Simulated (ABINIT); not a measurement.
# CaF2 (Fluorite): G0W0 with ABINIT, start to end

How does a plane-wave GW calculation on CaF2 (Fluorite) run from the first input to the gap?

Calculated with ABINIT 10.8.3; PBE and many-body steps on it, plane waves.

Report form: the programs' logs are mostly left out.

### Step 1. The structure

It takes space group Fm-3m (No. 225, cubic). The conventional cell has a = 5.462 Å, b = 5.462 Å, c = 5.462 Å, α = 90.00°, β = 90.00°, γ = 90.00°. Ca has 8 F at 2.37 Å nearest. Nearest to F lie 4 Ca at 2.37 Å. Farther neighbours and most contacts between anions are not listed.

The cell and positions come from the Crystallography Open Database and are kept as given unless a step says otherwise.

### Step 2. Ground state

This step: ABINIT 10.8.3; DFT, PBE, plane waves, norm-conserving pseudopotentials.

The ground-state density comes first.

Contents of run.abi:

```
acell 3*1.0 Angstrom
rprim 
  0.000000000000 2.731000000000 2.731000000000
  2.731000000000 0.000000000000 2.731000000000
  2.731000000000 2.731000000000 -0.000000000000
ntypat 2
znucl 20 9
natom 3
typat 1 2 2
xred 
  0.000000000000 0.000000000000 0.000000000000
  0.250000000000 0.250000000000 0.250000000000
  0.750000000000 0.750000000000 0.750000000000
pp_dirpath "pseudos"
pseudos "Ca.upf, F.upf"
ecut 36
ngkpt 6 6 6
nshiftk 1
shiftk 0 0 0
kptopt 1
chksymbreak 0
nband 17
occopt 1
tolvrs 1e-10
nstep 60
prtwf 0
optforces 0
optstress 0
indata_prefix "in"
outdata_prefix "out"
tmpdata_prefix "tmp"
```

Started as:

```bash
> OMP_NUM_THREADS=1 mpirun -n 4 abinit run.abi > log
```

It took 7.7 s on 4 MPI ranks of Arm Neoverse V2, shared host; peak memory 0.29 GiB; 30 s of CPU time.

This step gave:

```
total energy               : -2402.3501 eV
gap                        : 7.332 eV
k of the valence top       : 0.5, 0.5, 0
k of the conduction bottom : 0, 0, 0
least direct gap           : 7.585 eV
```

The gap is indirect, with the least direct gap 0.25 eV higher.

### Step 3. Bands along the symmetry lines

The cheap functional maps the bands first; the places of the edges decide which points the dearer methods must see.

Contents of run.abi:

```
acell 3*1.0 Angstrom
rprim 
  0.000000000000 2.731000000000 2.731000000000
  2.731000000000 0.000000000000 2.731000000000
  2.731000000000 2.731000000000 -0.000000000000
ntypat 2
znucl 20 9
natom 3
typat 1 2 2
xred 
  0.000000000000 0.000000000000 0.000000000000
  0.250000000000 0.250000000000 0.250000000000
  0.750000000000 0.750000000000 0.750000000000
pp_dirpath "pseudos"
pseudos "Ca.upf, F.upf"
ecut 36
iscf -2
irdden 1
kptopt 0
nkpt 50
kpt 
  0.00000000 0.00000000 0.00000000
  0.06250000 0.00000000 0.06250000
  0.12500000 0.00000000 0.12500000
  0.18750000 0.00000000 0.18750000
  0.25000000 0.00000000 0.25000000
  0.31250000 0.00000000 0.31250000
  0.37500000 0.00000000 0.37500000
  0.43750000 0.00000000 0.43750000
  0.50000000 0.00000000 0.50000000
  0.51562500 0.03125000 0.51562500
  0.53125000 0.06250000 0.53125000
  0.54687500 0.09375000 0.54687500
  0.56250000 0.12500000 0.56250000
  0.57812500 0.15625000 0.57812500
  0.59375000 0.18750000 0.59375000
  0.60937500 0.21875000 0.60937500
  0.62500000 0.25000000 0.62500000
  0.37500000 0.37500000 0.75000000
  0.32812500 0.32812500 0.65625000
  0.28125000 0.28125000 0.56250000
  0.23437500 0.23437500 0.46875000
  0.18750000 0.18750000 0.37500000
  0.14062500 0.14062500 0.28125000
  0.09375000 0.09375000 0.18750000
  0.04687500 0.04687500 0.09375000
  0.00000000 0.00000000 0.00000000
  0.06250000 0.06250000 0.06250000
  0.12500000 0.12500000 0.12500000
  0.18750000 0.18750000 0.18750000
  0.25000000 0.25000000 0.25000000
  0.31250000 0.31250000 0.31250000
  0.37500000 0.37500000 0.37500000
  0.43750000 0.43750000 0.43750000
  0.50000000 0.50000000 0.50000000
  0.50000000 0.46875000 0.53125000
  0.50000000 0.43750000 0.56250000
  0.50000000 0.40625000 0.59375000
  0.50000000 0.37500000 0.62500000
  0.50000000 0.34375000 0.65625000
  0.50000000 0.31250000 0.68750000
  0.50000000 0.28125000 0.71875000
  0.50000000 0.25000000 0.75000000
  0.50000000 0.21875000 0.71875000
  0.50000000 0.18750000 0.68750000
  0.50000000 0.15625000 0.65625000
  0.50000000 0.12500000 0.62500000
  0.50000000 0.09375000 0.59375000
  0.50000000 0.06250000 0.56250000
  0.50000000 0.03125000 0.53125000
  0.50000000 0.00000000 0.50000000
istwfk *1
nband 19
nbdbuf 2
tolwfr 1e-08
nstep 40
prtwf 0
prtvol 0
indata_prefix "in"
outdata_prefix "out"
tmpdata_prefix "tmp"
```

Run time: 11 s. Hardware: 4 MPI ranks; peak memory 0.28 GiB; 43 s of CPU time.

Numbers from this step:

```
gap                        : 7.332 eV
k of the valence top       : 0.5, 0, 0.5
k of the conduction bottom : 0, 0, 0
least direct gap           : 7.585 eV
```

The gap is 7.332 eV, as in the run before at this level.

The electronic bands at the labelled points (eV, zero at the top of the highest filled band):

| point | band 9 | band 10 | band 11 | band 12 | band 13 | band 14 | band 15 | band 16 |
| --- | --- | --- | --- | --- | --- | --- | --- | --- |
| Γ | -2.09 | -0.25 | -0.25 | -0.25 | 7.33 | 9.19 | 9.19 | 11.23 |
| halfway | -1.60 | -1.13 | -0.25 | -0.25 | 8.63 | 9.51 | 9.61 | 10.51 |
| X | -1.64 | -0.36 | -0.36 | 0.00 | 8.14 | 9.54 | 10.10 | 10.88 |
| halfway | -1.60 | -0.43 | -0.38 | -0.02 | 8.22 | 9.59 | 10.02 | 10.67 |
| U | -1.49 | -0.64 | -0.44 | -0.10 | 8.40 | 9.73 | 9.83 | 10.36 |
| jump to K | -1.49 | -0.64 | -0.44 | -0.10 | 8.40 | 9.73 | 9.83 | 10.36 |
| halfway | -1.33 | -1.17 | -0.80 | -0.22 | 8.82 | 9.29 | 9.58 | 10.57 |
| Γ | -2.09 | -0.25 | -0.25 | -0.25 | 7.33 | 9.19 | 9.19 | 11.23 |
| halfway | -1.67 | -0.81 | -0.50 | -0.50 | 8.63 | 9.30 | 9.30 | 10.85 |
| L | -1.28 | -1.23 | -0.83 | -0.83 | 9.40 | 9.40 | 9.77 | 10.77 |
| halfway | -1.26 | -0.96 | -0.49 | -0.42 | 8.75 | 9.58 | 9.88 | 10.33 |
| W | -1.03 | -1.03 | -0.27 | -0.09 | 8.47 | 9.76 | 9.95 | 9.95 |
| halfway | -1.47 | -0.56 | -0.32 | -0.04 | 8.29 | 9.64 | 9.95 | 10.48 |
| X | -1.64 | -0.36 | -0.36 | 0.00 | 8.14 | 9.54 | 10.10 | 10.88 |

### Step 4. Empty states on the mesh, 6×6×6 mesh, 98 bands

The sums over transitions need many empty states on a uniform mesh; this step solves for them.

Contents of run.abi:

```
acell 3*1.0 Angstrom
rprim 
  0.000000000000 2.731000000000 2.731000000000
  2.731000000000 0.000000000000 2.731000000000
  2.731000000000 2.731000000000 -0.000000000000
ntypat 2
znucl 20 9
natom 3
typat 1 2 2
xred 
  0.000000000000 0.000000000000 0.000000000000
  0.250000000000 0.250000000000 0.250000000000
  0.750000000000 0.750000000000 0.750000000000
pp_dirpath "pseudos"
pseudos "Ca.upf, F.upf"
ecut 36
ngkpt 6 6 6
nshiftk 1
shiftk 0 0 0
kptopt 1
chksymbreak 0
irdden 1
istwfk *1
nband 98
prtvol 0
optdriver 6
gwr_task "HDIAGO"
paral_kgb 0
occopt 1
indata_prefix "in"
outdata_prefix "out"
tmpdata_prefix "tmp"
```

It took 61 s on 4 MPI ranks; peak memory 2 GiB.

This step gave:

```
gap                                                           : 7.332 eV
k of the valence top                                          : 0.5, 0.5, 0
k of the conduction bottom                                    : 0, 0, 0
least direct gap                                              : 7.585 eV
k points computed                                             : 16
lowest point of the top converged band, above the valence top : 82.1210 eV
```

On this mesh the gap is 7.332 eV.

### Step 5. Screening, 6×6×6 mesh, 90 bands, screening to 149.7 eV

The RPA dielectric matrix is built and inverted for each q.

This step: RPA screening on PBE, plane waves, norm-conserving pseudopotentials.

Edit run.abi of step 4 so:

```diff
@@ -21,10 +21,11 @@
 chksymbreak 0
-irdden 1
 istwfk *1
-nband 98
-prtvol 0
-optdriver 6
-gwr_task "HDIAGO"
-paral_kgb 0
 occopt 1
+irdwfk 1
+optdriver 3
+nband 90
+ecuteps 5.5
+inclvkb 2
+awtr 1
+symchi 1
 indata_prefix "in"
```

Elapsed: 96 s, on 4 MPI ranks; peak memory 1.1 GiB; 6.4 min of CPU time.

Numbers from this step:

```
ε∞ with local fields, on this mesh, along the program's q direction : 2.181
the same without local fields                                       : 2.359
plasma frequency                                                    : 28.50 eV
plane waves in the screening matrix                                 : 169
```

Local fields lower ε∞ by 8 %.

### Step 6. Self-energy, 6×6×6 mesh, 90 bands, screening to 149.7 eV

The self-energy is evaluated for the states that the input lists, and the levels follow from it, in one-shot runs by the linearised quasiparticle equation.

This step: G0W0 on PBE, plane waves, norm-conserving pseudopotentials.

Edit run.abi of step 5 so:

```diff
@@ -24,8 +24,17 @@
 irdwfk 1
-optdriver 3
+optdriver 4
 nband 90
+gwcalctyp 0
+ecutsigx 36
+symsigma 1
+nkptgw 2
+kptgw 
+  0.5000000000 0.5000000000 0.0000000000
+  0.0000000000 0.0000000000 0.0000000000
+bdgw 
+  10 14
+  10 15
 ecuteps 5.5
-inclvkb 2
-awtr 1
-symchi 1
+irdscr 1
+ppmodel 1
 indata_prefix "in"
```

It took 9.7 s on 4 MPI ranks; peak memory 1 GiB.

Numbers from this step:

| Property | Result |
| --- | --- |
| G0W0 gap on the points computed | 10.26 eV |
| starting gap on the mesh | 7.332 eV |
| k of the valence top | 0.5, 0.5, 0 |
| k of the conduction bottom | 0, 0, 0 |
| Z at the valence top | 0.816 |
| Z at the conduction bottom | 0.891 |
| least direct G0W0 gap on the computed points | 10.58 eV |

The gap on the mesh goes from 7.33 eV to 10.26 eV, a correction of +2.93 eV.

Limits: finite bands, cutoff and mesh. v1 is the top filled band, c1 the lowest empty one. The levels before and after the correction (eV, zero at the valence-band top of each column):

|  | conduction bottom | valence top |
| --- | --- | --- |
| Kohn-Sham | 7.33 | 0.00 |
| G0W0 | 10.26 | 0.00 |

|  | level | energy (eV) |
| --- | --- | --- |
| Kohn-Sham | (0.5 0.5 0) v3-v2 | -0.358 |
| Kohn-Sham | (0.5 0.5 0) v1 | 0.000 |
| Kohn-Sham | (0.5 0.5 0) c1 | 8.145 |
| Kohn-Sham | (0.5 0.5 0) c2 | 9.541 |
| Kohn-Sham | Γ v3-v1 | -0.253 |
| Kohn-Sham | Γ c1 | 7.332 |
| Kohn-Sham | Γ c2-c3 | 9.190 |
| G0W0 | (0.5 0.5 0) v3-v2 | -0.414 |
| G0W0 | (0.5 0.5 0) v1 | 0.000 |
| G0W0 | (0.5 0.5 0) c1 | 12.541 |
| G0W0 | (0.5 0.5 0) c2 | 14.813 |
| G0W0 | Γ v3-v1 | -0.321 |
| G0W0 | Γ c1 | 10.260 |
| G0W0 | Γ c2-c3 | 14.420 |

### Step 7. Where the time went

Times are wall times on 4 MPI ranks of Arm Neoverse V2, shared host, good to a factor of about two.

| step | time | share | memory (GiB) |
| --- | --- | --- | --- |
| ground state | 7.7 s | 4 % | 0.29 |
| bands along the symmetry lines | 11 s | 6 % | 0.28 |
| empty states on the mesh | 61 s | 33 % | 2.0 |
| screening | 96 s | 52 % | 1.1 |
| self-energy | 9.7 s | 5 % | 1.0 |

### Step 8. Summary of results

| Quantity | Value |
| --- | --- |
| PBE gap | 7.33 eV, indirect |
| G0W0 gap on the mesh | 10.26 eV |
| GW settings | 6×6×6 mesh, 90 bands, screening to 149.7 eV, Godby-Needs plasmon pole |
| known limits | not at the basis limit |

G0W0 moves the gap on the mesh from 7.33 eV to 10.26 eV (+2.93 eV), with Z of 0.82 and 0.89 at the edges. Local fields lower the RPA ε∞ on this mesh from 2.36 to 2.18. Only 2 of the mesh's irreducible points were corrected, so a valley elsewhere could overtake. The dearest step here is «screening». Bands and cutoff are finite, so the gap is not at the basis limit. The miss can reach some tenths of an eV and take either sign; the mesh is an error of its own. In the G0W0 run levels were corrected at 2 k points alone, so a gap called «on the mesh» is the least over those, and an edge elsewhere would be missed.

[Paths, hosts, dates, memory and timing lines, banners, echoed tables and standing remarks are left out of the program output.]

[Logs are printed without paths, hosts, clocks, repeated set-up lines and the standing remarks that a program may print on its own settings, such as how far it seeks lower states.]

[Runs of the session that timed out or met a known fault of the program may be left out.]

[Hosts, paths, dates, database ids (printed as entryN), source tags and the programs' standing remarks are cut or masked in the printed files.]

[G0W0 gaps are taken among the corrected bands and points alone; a level outside them can change the order at an edge.]

[Where the unnamed code stands beside ABINIT at settings called matched, ABINIT's density can come from a denser mesh and the files from another edition; pairs whose starting gaps differed by over 0.03 eV were left out, so agreement reads better than it is.]
